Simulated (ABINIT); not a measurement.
Related calculations, starting from GaN (P6_3mc).

The database entry behind the starting cell has ideal inner coordinates that were not refined, so it need not match the best structure at ambient conditions.

```cif
data_structure
_symmetry_space_group_name_H-M 'P 1'
_symmetry_Int_Tables_number 1
_cell_length_a 3.1900
_cell_length_b 3.1900
_cell_length_c 5.1890
_cell_angle_alpha 90.000
_cell_angle_beta 90.000
_cell_angle_gamma 120.000
_cell_volume 45.73
loop_
_atom_site_label
_atom_site_type_symbol
_atom_site_fract_x
_atom_site_fract_y
_atom_site_fract_z
_atom_site_occupancy
Ga1 Ga 0.66667 0.33333 0.00000 1
Ga2 Ga 0.33333 0.66667 0.50000 1
N3 N 0.66667 0.33333 0.37500 1
N4 N 0.33333 0.66667 0.87500 1
```

The cell and positions come from the Crystallography Open Database and are kept as given unless a step says otherwise.

One G0W0 run on LDA (3×3×2 mesh, 183 bands, screening to 179.6 eV, Godby-Needs plasmon pole) corrected all points of the mesh. The rows give the lowest empty level at some of them and its correction, each set counted from its own valence top. Program: ABINIT 10.8.3.

| k point | LDA level (eV) | correction (eV) |
| --- | --- | --- |
| Γ | 1.916 | 1.073 |
| (0.333, 0.000, 0.500) | 4.766 | 1.177 |
| (0.333, 0.333, 0.000) | 4.996 | 1.016 |
| (0.333, 0.333, 0.500) | 6.315 | 1.352 |

Question: Fit the values against the LDA level by a straight line and predict the withheld point, (0.000, 0.000, 0.500) (LDA level = 4.177). How good is the prediction?

Least squares: the means are x = 4.498 and y = 1.155 eV; Σ(x − x̄)(y − ȳ) = 0.5056 and Σ(x − x̄)² = 10.29, so the slope is 0.04913.

correction: 0.934 +0.0491 x eV, with an r.m.s. residual of 0.101 eV. It predicts 1.139 eV; the run gave 1.266 eV, a miss of +0.127 eV, 38 % of the range of the series. The form is too simple for this series.

A rigid shift has slope zero. Here the lowest empty band is stretched by 4.9 %, and over these points the correction spans 0.34 eV. The scatter about the line shows that the correction follows the character of each state, not its energy alone.

Limits: not at the basis limit; no spin-orbit coupling; coarse k mesh.

Wall times in the study that this comes from, which may hold more runs than are used here (ABINIT, LDA, GaN, 4 atoms, cutoff 45 Ha), all on 8 MPI ranks of Arm Neoverse N1, shared host:

| run | k-mesh | bands | screening cutoff | frequencies | wall time |
| --- | --- | --- | --- | --- | --- |
| SCF | 6×6×4 | – | – | – | 34 s |
| states at fixed density | 3×3×2 | 191 | – | – | 98 s |
| screening | 3×3×2 | 183 | 6.6 Ha | plasmon pole | 56 s |
| G0W0 self-energy | 3×3×2 | 183 | 6.6 Ha | plasmon pole | 1.8 min |

Each time is that of one step. Some steps read the files of earlier runs, which need not all be listed here.

[Paths, hosts, dates, memory and timing lines, banners, echoed tables and standing remarks are left out of the program output.]

[Logs are printed without paths, hosts, clocks, repeated set-up lines and the standing remarks that a program may print on its own settings, such as how far it seeks lower states.]

[Runs of the session that timed out or met a known fault of the program may be left out.]

[Hosts, paths, dates, database ids (printed as entryN), source tags and the programs' standing remarks are cut or masked in the printed files.]

[G0W0 gaps are taken among the corrected bands and points alone; a level outside them can change the order at an edge.]

[Where the unnamed code stands beside ABINIT at settings called matched, ABINIT's density can come from a denser mesh and the files from another edition; pairs whose starting gaps differed by over 0.03 eV were left out, so agreement reads better than it is.]
